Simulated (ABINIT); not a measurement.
# GaP (P6_3mc): making up for missing bands

Aim: few bands, with and without a completion of the sum over empty states, for GaP (P6_3mc).

Main program and level: ABINIT 10.8.3; LDA and many-body steps on it, plane waves.

## (1) The starting structure

The structure is hexagonal, space group P6_3mc (No. 186). Conventional cell: a = 3.842 Å, b = 3.842 Å, c = 6.333 Å, α = 90.00°, β = 90.00°, γ = 120.00°. Nearest to Ga lie 4 P at 2.36 to 2.37 Å. P has 4 Ga at 2.36 to 2.37 Å nearest. Farther neighbours are not listed.

The cell and positions are those that the Materials Project relaxed with its own functionals (PBE, PBE+U or r2SCAN), kept fixed. This is not the form that GaP usually takes at ambient conditions.

## (2) Empty states on the mesh, 3×3×2 mesh, 150 bands

This step: ABINIT 10.8.3; DFT, LDA, plane waves, norm-conserving pseudopotentials.

The sums over transitions need many empty states on a uniform mesh; this step solves for them.

Contents of run.abi:

```
acell 3*1.0 Angstrom
rprim 
  3.841718884622 -0.000000000005 0.000000000000
  -1.920859442307 3.327026148284 0.000000000000
  0.000000000000 0.000000000000 6.332932730000
ntypat 2
znucl 31 15
natom 4
typat 1 1 2 2
xred 
  0.666666666667 0.333333333333 0.500054490000
  0.333333333333 0.666666666667 0.000054490000
  0.666666666667 0.333333333333 0.873945510000
  0.333333333333 0.666666666667 0.373945510000
pp_dirpath "pseudos"
pseudos "Ga.upf, P.upf"
ecut 45
ngkpt 3 3 2
nshiftk 1
shiftk 0 0 0
kptopt 1
chksymbreak 0
iscf -2
irdden 1
istwfk *1
nband 150
nbdbuf 12
tolwfr 1e-09
nstep 60
prtvol 0
indata_prefix "in"
outdata_prefix "out"
tmpdata_prefix "tmp"
```

Command:

```sh
$ OMP_NUM_THREADS=1 mpirun -n 6 abinit run.abi > log
```

Numbers of over 12 decimals in the logs are rounded to 6 here.

What it wrote:

```text
.Version 10.8.3 of ABINIT. v10.8.2 released Aug 2026.

 Symmetries : space group P6_3 m c (#186); Bravais hP (primitive hexag.)
[... echo of the input left out ...]
== DATASET  1 ==================================================================
-   mpi_nproc: 6, omp_nthreads: 1 (-1 if OMP is not activated)

--- !DatasetInfo
iteration_state: {dtset: 1, }
dimensions: {natom: 4, nkpt: 6, mband: 150, nsppol: 1, nspinor: 1, nspden: 1, mpw: 7893, }
cutoff_energies: {ecut:  45.0, pawecutdg:  -1.0, }
[...]
2.36454    2.39061    2.39080    2.40121    2.40379    2.40379    2.42725    2.42725
   2.43869    2.43869    2.52875    2.53634    2.55222    2.55223    2.55562    2.55562
   2.56823    2.56825    2.56833    2.59174    2.59239    2.59258
 prteigrs : prtvol=0 or 1, do not print more k-points.

== END DATASET(S) ==============================================================
================================================================================

 -outvars: echo values of variables after computation  --------
            nband         150
             nkpt           6
          spgroup         186
 [... the other variables as echoed above ...]

 Calculation completed.
```

It took 62 s on 6 MPI ranks of Intel Xeon Platinum 8488C (Sapphire Rapids), shared host; peak memory 0.67 GiB.

Numbers from this step:

| Property | Result |
| --- | --- |
| gap | 1.189 eV |
| k of the valence top | 0, 0, 0 |
| k of the conduction bottom | 0, 0, 0 |
| least direct gap | 1.189 eV |
| k points computed | 6 |
| lowest point of the top converged band, above the valence top | 61.1824 eV |

On this mesh the gap is 1.189 eV.

The density comes from a self-consistent run that is not shown.

## (3) Screening, 3×3×2 mesh, 138 bands, screening to 152.4 eV

The RPA dielectric matrix is built and inverted for each q.

This step: RPA screening on LDA, plane waves, norm-conserving pseudopotentials.

run.abi: that of step 2 with these lines changed.

```diff
@@ -22,10 +22,11 @@
 chksymbreak 0
-iscf -2
-irdden 1
 istwfk *1
-nband 150
-nbdbuf 12
-tolwfr 1e-09
-nstep 60
-prtvol 0
+occopt 1
+irdwfk 1
+optdriver 3
+nband 138
+ecuteps 5.6
+inclvkb 2
+awtr 1
+symchi 1
 indata_prefix "in"
```

Command:

```sh
$ OMP_NUM_THREADS=1 mpirun -n 8 abinit run.abi > log
```

What it wrote:

```text
.Version 10.8.3 of ABINIT. v10.8.2 released Aug 2026.

 Symmetries : space group P6_3 m c (#186); Bravais hP (primitive hexag.)
[... echo of the input left out ...]
== DATASET  1 ==================================================================
-   mpi_nproc: 8, omp_nthreads: 1 (-1 if OMP is not activated)

--- !DatasetInfo
iteration_state: {dtset: 1, }
dimensions: {natom: 4, nkpt: 6, mband: 138, nsppol: 1, nspinor: 1, nspden: 1, mpw: 7893, }
cutoff_energies: {ecut:  45.0, pawecutdg:  -1.0, }
electrons: {nelect:   5.20000000E+01, charge:   0.00000000E+00, occopt:   1.00000000E+00, tsmear:   1.00000000E-02, }

 SCREENING: Calculation of the susceptibility and dielectric matrices

 Based on a program developped by R.W. Godby, V. Olevano, G. Onida, and L. Reining.
 Incorporated in ABINIT by V. Olevano, G.-M. Rignanese, and M. Torrent.
.Using double precision arithmetic ; gwpc =  8

[... cell and pseudopotentials left out ...]
--------------------------------------------------------------------------------

 ==== K-mesh for the wavefunctions ====
 Number of points in the irreducible wedge :     6
[... list of points left out ...]
 Together with 12 symmetry operations and time-reversal symmetry
 yields    18 points in the full Brillouin Zone.

 ==== Q-mesh for the screening function ====
 Number of points in the irreducible wedge :     6
[... list of points left out ...]
 Together with 12 symmetry operations and time-reversal symmetry
 yields    18 points in the full Brillouin Zone.

 setmesh: FFT mesh size selected  =    25x   25x   50
          total number of points  =        31250

 vcoul_init : cutoff-mode = AUXILIARY_FUNCTION
 q-points for optical limit:   1
     1)      0.000010    0.000020    0.000030

- screening: taking advantage of time-reversal symmetry
- Maximum band index for partially occupied states nbvw = 26
- Remaining bands to be divided among processors   nbcw = 112
- Number of bands treated by each node ~14

 Number of electrons calculated from density =   52.0000; Expected =   52.0000
 average of density, n =  0.095196
 r_s =    1.3586
 omega_plasma =   29.7622 [eV]

 calculating chi0 at frequencies [eV] :
  1    0.000000E+00    0.000000E+00
  2    0.000000E+00    2.976224E+01

--------------------------------------------------------------------------------
  q-point number  1        q = ( 0.000000, 0.000000, 0.000000) [r.l.u.]
--------------------------------------------------------------------------------
[... chi0 elements left out ...]
 For q-point:  0.000010 0.000020 0.000030
  dielectric constant =  21.6333
  dielectric constant without local fields =  23.6218

  Average fulfillment of the sum rule on Im[epsilon] for q-point    1 :     38.22  [%]
[... wings left out ...]
  q-point number  2        q = ( 0.333333, 0.000000, 0.000000) [r.l.u.]
--------------------------------------------------------------------------------
[... chi0 elements left out ...]
  Average fulfillment of the sum rule on Im[epsilon] for q-point    2 :     40.45  [%]

 [... 4 further q-points ...]
```

Elapsed: 38 s, on 8 MPI ranks; peak memory 2.1 GiB.

This step gave:

```
ε∞ with local fields, on this mesh, along the program's q direction : 21.63
the same without local fields                                       : 23.62
plasma frequency                                                    : 29.76 eV
plane waves in the screening matrix                                 : 337
```

Local fields lower ε∞ by 8 %. On a Γ-centred mesh this coarse the value itself is usually too large, while a short band sum pulls it down.

## (4) 138 bands

The self-energy is evaluated for the states that the input lists, and the levels follow from it, in one-shot runs by the linearised quasiparticle equation.

This step: G0W0 on LDA, plane waves, norm-conserving pseudopotentials.

run.abi: that of step 3 with these lines changed.

```diff
@@ -25,8 +25,15 @@
 irdwfk 1
-optdriver 3
+optdriver 4
 nband 138
+gwcalctyp 0
+ecutsigx 45
+symsigma 1
+nkptgw 1
+kptgw 
+  0.0000000000 0.0000000000 0.0000000000
+bdgw 
+  25 28
 ecuteps 5.6
-inclvkb 2
-awtr 1
-symchi 1
+irdscr 1
+ppmodel 1
 indata_prefix "in"
```

What it wrote:

```text
.Version 10.8.3 of ABINIT. v10.8.2 released Aug 2026.

 Symmetries : space group P6_3 m c (#186); Bravais hP (primitive hexag.)
[... echo of the input left out ...]
== DATASET  1 ==================================================================
-   mpi_nproc: 8, omp_nthreads: 1 (-1 if OMP is not activated)

--- !DatasetInfo
iteration_state: {dtset: 1, }
dimensions: {natom: 4, nkpt: 6, mband: 138, nsppol: 1, nspinor: 1, nspden: 1, mpw: 7893, }
cutoff_energies: {ecut:  45.0, pawecutdg:  -1.0, }
electrons: {nelect:   5.20000000E+01, charge:   0.00000000E+00, occopt:   1.00000000E+00, tsmear:   1.00000000E-02, }

 SIGMA: Calculation of the GW corrections

 Based on a program developped by R.W. Godby, V. Olevano, G. Onida, and L. Reining.
 Incorporated in ABINIT by V. Olevano, G.-M. Rignanese, and M. Torrent.
.Using double precision arithmetic ; gwpc =  8

[... cell and pseudopotentials left out ...]
--------------------------------------------------------------------------------

 ==== K-mesh for the wavefunctions ====
 Number of points in the irreducible wedge :     6
[... list of points left out ...]
 Together with 12 symmetry operations and time-reversal symmetry
 yields    18 points in the full Brillouin Zone.

 ==== Q-mesh for screening function ====
 Number of points in the irreducible wedge :     6
[... list of points left out ...]
 Together with 12 symmetry operations and time-reversal symmetry
 yields    18 points in the full Brillouin Zone.

 vcoul_init : cutoff-mode = AUXILIARY_FUNCTION
 q-points for optical limit:   1
     1)      0.000010    0.000020    0.000030
 setmesh: FFT mesh size selected  =    45x   45x   80
          total number of points  =       162000

 Number of electrons calculated from density =   52.0000; Expected =   52.0000
 average of density, n =  0.095196
 r_s =    1.3586
 omega_plasma =   29.7622 [eV]

 === KS Band Gaps ===
  >>>> For spin  1
   Minimum direct gap =   1.1884 [eV], located at k-point      :   0.0000  0.0000  0.0000
   Fundamental gap    =   1.1884 [eV], Top of valence bands at :   0.0000  0.0000  0.0000
                                       Bottom of conduction at :   0.0000  0.0000  0.0000
 SIGMA fundamental parameters:
 PLASMON POLE MODEL  1
 number of plane-waves for SigmaX                 7825
 number of plane-waves for SigmaC and W            337
 number of plane-waves for wavefunctions          7825
 number of bands                                   138
 number of independent spin polarizations            1
 number of spinorial components                      1
 number of k-points in IBZ                           6
 number of q-points in IBZ                           6
 number of symmetry operations                      12
 number of k-points in BZ                           18
 number of q-points in BZ                           18
 number of frequencies for dSigma/dE                 9
 frequency step for dSigma/dE [eV]                0.25
 number of omega for Sigma on real axis              0
 max omega for Sigma on real axis  [eV]           0.00
 zcut for avoiding poles [eV]                     0.10

 EPSILON^-1 parameters (SCR file):
 dimension of the eps^-1 matrix on file            337
 dimension of the eps^-1 matrix used               337
 number of plane-waves for wavefunctions          7825
 number of bands                                   138
 number of q-points in IBZ                           6
 number of frequencies                               2
 number of real frequencies                          1
 number of imag frequencies                          1

 matrix elements of self-energy operator (all in [eV])

 Perturbative Calculation

--- !SelfEnergy_ee
iteration_state: {dtset: 1, }
kpoint     : [   0.000,    0.000,    0.000, ]
spin       : 1
KS_gap     :    1.188
QP_gap     :    2.199
Delta_QP_KS:    1.010
data: !SigmaeeData |
     Band     E0 <VxcDFT>   SigX SigC(E0)      Z dSigC/dE  Sig(E)    E-E0       E
       25   5.178 -13.249 -15.208   1.462   0.782  -0.279 -13.637  -0.388   4.790
       26   5.178 -13.249 -15.208   1.462   0.782  -0.279 -13.637  -0.388   4.790
       27   6.366 -12.238  -7.446  -4.012   0.797  -0.254 -11.616   0.622   6.988
       28   6.783 -13.132  -8.164  -4.090   0.790  -0.266 -12.439   0.693   7.476

== END DATASET(S) ==============================================================
================================================================================

 -outvars: echo values of variables after computation  --------
           etotal      0.0000000000E+00
            nband         138
             nkpt           6
          spgroup         186
 [... the other variables as echoed above ...]

 Calculation completed.
```

The job ended after 8.2 s (8 MPI ranks; peak memory 1.5 GiB; 60 s of CPU time).

Numbers from this step:

| Item | Value |
| --- | --- |
| G0W0 gap on the points computed | 2.198 eV |
| starting gap on the mesh | 1.189 eV |
| k of the valence top | 0, 0, 0 |
| k of the conduction bottom | 0, 0, 0 |
| Z at the valence top | 0.782 |
| Z at the conduction bottom | 0.797 |
| least direct G0W0 gap on the computed points | 2.198 eV |

The gap on the mesh goes from 1.19 eV to 2.20 eV, a correction of +1.01 eV.

## (5) Screening, 3×3×2 mesh, 36 bands, screening to 152.4 eV

This step: RPA screening on LDA, plane waves, norm-conserving pseudopotentials.

run.abi: that of step 4 with these lines changed.

```diff
@@ -25,15 +25,8 @@
 irdwfk 1
-optdriver 4
-nband 138
-gwcalctyp 0
-ecutsigx 45
-symsigma 1
-nkptgw 1
-kptgw 
-  0.0000000000 0.0000000000 0.0000000000
-bdgw 
-  25 28
+optdriver 3
+nband 36
 ecuteps 5.6
-irdscr 1
-ppmodel 1
+inclvkb 2
+awtr 1
+symchi 1
 indata_prefix "in"
```

What it wrote:

```text
.Version 10.8.3 of ABINIT. v10.8.2 released Aug 2026.

 Symmetries : space group P6_3 m c (#186); Bravais hP (primitive hexag.)
[... echo of the input left out ...]
== DATASET  1 ==================================================================
-   mpi_nproc: 8, omp_nthreads: 1 (-1 if OMP is not activated)

--- !DatasetInfo
iteration_state: {dtset: 1, }
dimensions: {natom: 4, nkpt: 6, mband: 36, nsppol: 1, nspinor: 1, nspden: 1, mpw: 7893, }
cutoff_energies: {ecut:  45.0, pawecutdg:  -1.0, }
electrons: {nelect:   5.20000000E+01, charge:   0.00000000E+00, occopt:   1.00000000E+00, tsmear:   1.00000000E-02, }

 SCREENING: Calculation of the susceptibility and dielectric matrices

 Based on a program developped by R.W. Godby, V. Olevano, G. Onida, and L. Reining.
 Incorporated in ABINIT by V. Olevano, G.-M. Rignanese, and M. Torrent.
.Using double precision arithmetic ; gwpc =  8

[... cell and pseudopotentials left out ...]
--------------------------------------------------------------------------------

 ==== K-mesh for the wavefunctions ====
 Number of points in the irreducible wedge :     6
[... list of points left out ...]
 Together with 12 symmetry operations and time-reversal symmetry
 yields    18 points in the full Brillouin Zone.

 ==== Q-mesh for the screening function ====
 Number of points in the irreducible wedge :     6
[... list of points left out ...]
 Together with 12 symmetry operations and time-reversal symmetry
 yields    18 points in the full Brillouin Zone.

 setmesh: FFT mesh size selected  =    25x   25x   50
          total number of points  =        31250

 vcoul_init : cutoff-mode = AUXILIARY_FUNCTION
 q-points for optical limit:   1
     1)      0.000010    0.000020    0.000030

- screening: taking advantage of time-reversal symmetry
- Maximum band index for partially occupied states nbvw = 26
- Remaining bands to be divided among processors   nbcw = 10
- Number of bands treated by each node ~1

 Number of electrons calculated from density =   52.0000; Expected =   52.0000
 average of density, n =  0.095196
 r_s =    1.3586
 omega_plasma =   29.7622 [eV]

 calculating chi0 at frequencies [eV] :
  1    0.000000E+00    0.000000E+00
  2    0.000000E+00    2.976224E+01

--------------------------------------------------------------------------------
  q-point number  1        q = ( 0.000000, 0.000000, 0.000000) [r.l.u.]
--------------------------------------------------------------------------------
[... chi0 elements left out ...]
 For q-point:  0.000010 0.000020 0.000030
  dielectric constant =  21.2797
  dielectric constant without local fields =  23.4789

  Average fulfillment of the sum rule on Im[epsilon] for q-point    1 :     10.59  [%]
[... wings left out ...]
  q-point number  2        q = ( 0.333333, 0.000000, 0.000000) [r.l.u.]
--------------------------------------------------------------------------------
[... chi0 elements left out ...]
  Average fulfillment of the sum rule on Im[epsilon] for q-point    2 :     15.83  [%]

 [... 4 further q-points ...]
```

Run time: 32 s. Hardware: 8 MPI ranks; peak memory 1.7 GiB; 86 s of CPU time.

Numbers from this step:

```yaml
eps_infinity_with_local_fields_on_this_mesh_along_the_program_s_q_direction: 21.28
the_same_without_local_fields: 23.48
plasma_frequency: 29.76 eV
plane_waves_in_the_screening_matrix: 337
```

[end of part 1 of 2]

[Paths, hosts, dates, memory and timing lines, banners, echoed tables and standing remarks are left out of the program output.]

[Logs are printed without paths, hosts, clocks, repeated set-up lines and the standing remarks that a program may print on its own settings, such as how far it seeks lower states.]

[Runs of the session that timed out or met a known fault of the program may be left out.]

[Hosts, paths, dates, database ids (printed as entryN), source tags and the programs' standing remarks are cut or masked in the printed files.]

[G0W0 gaps are taken among the corrected bands and points alone; a level outside them can change the order at an edge.]

[Where the unnamed code stands beside ABINIT at settings called matched, ABINIT's density can come from a denser mesh and the files from another edition; pairs whose starting gaps differed by over 0.03 eV were left out, so agreement reads better than it is.]
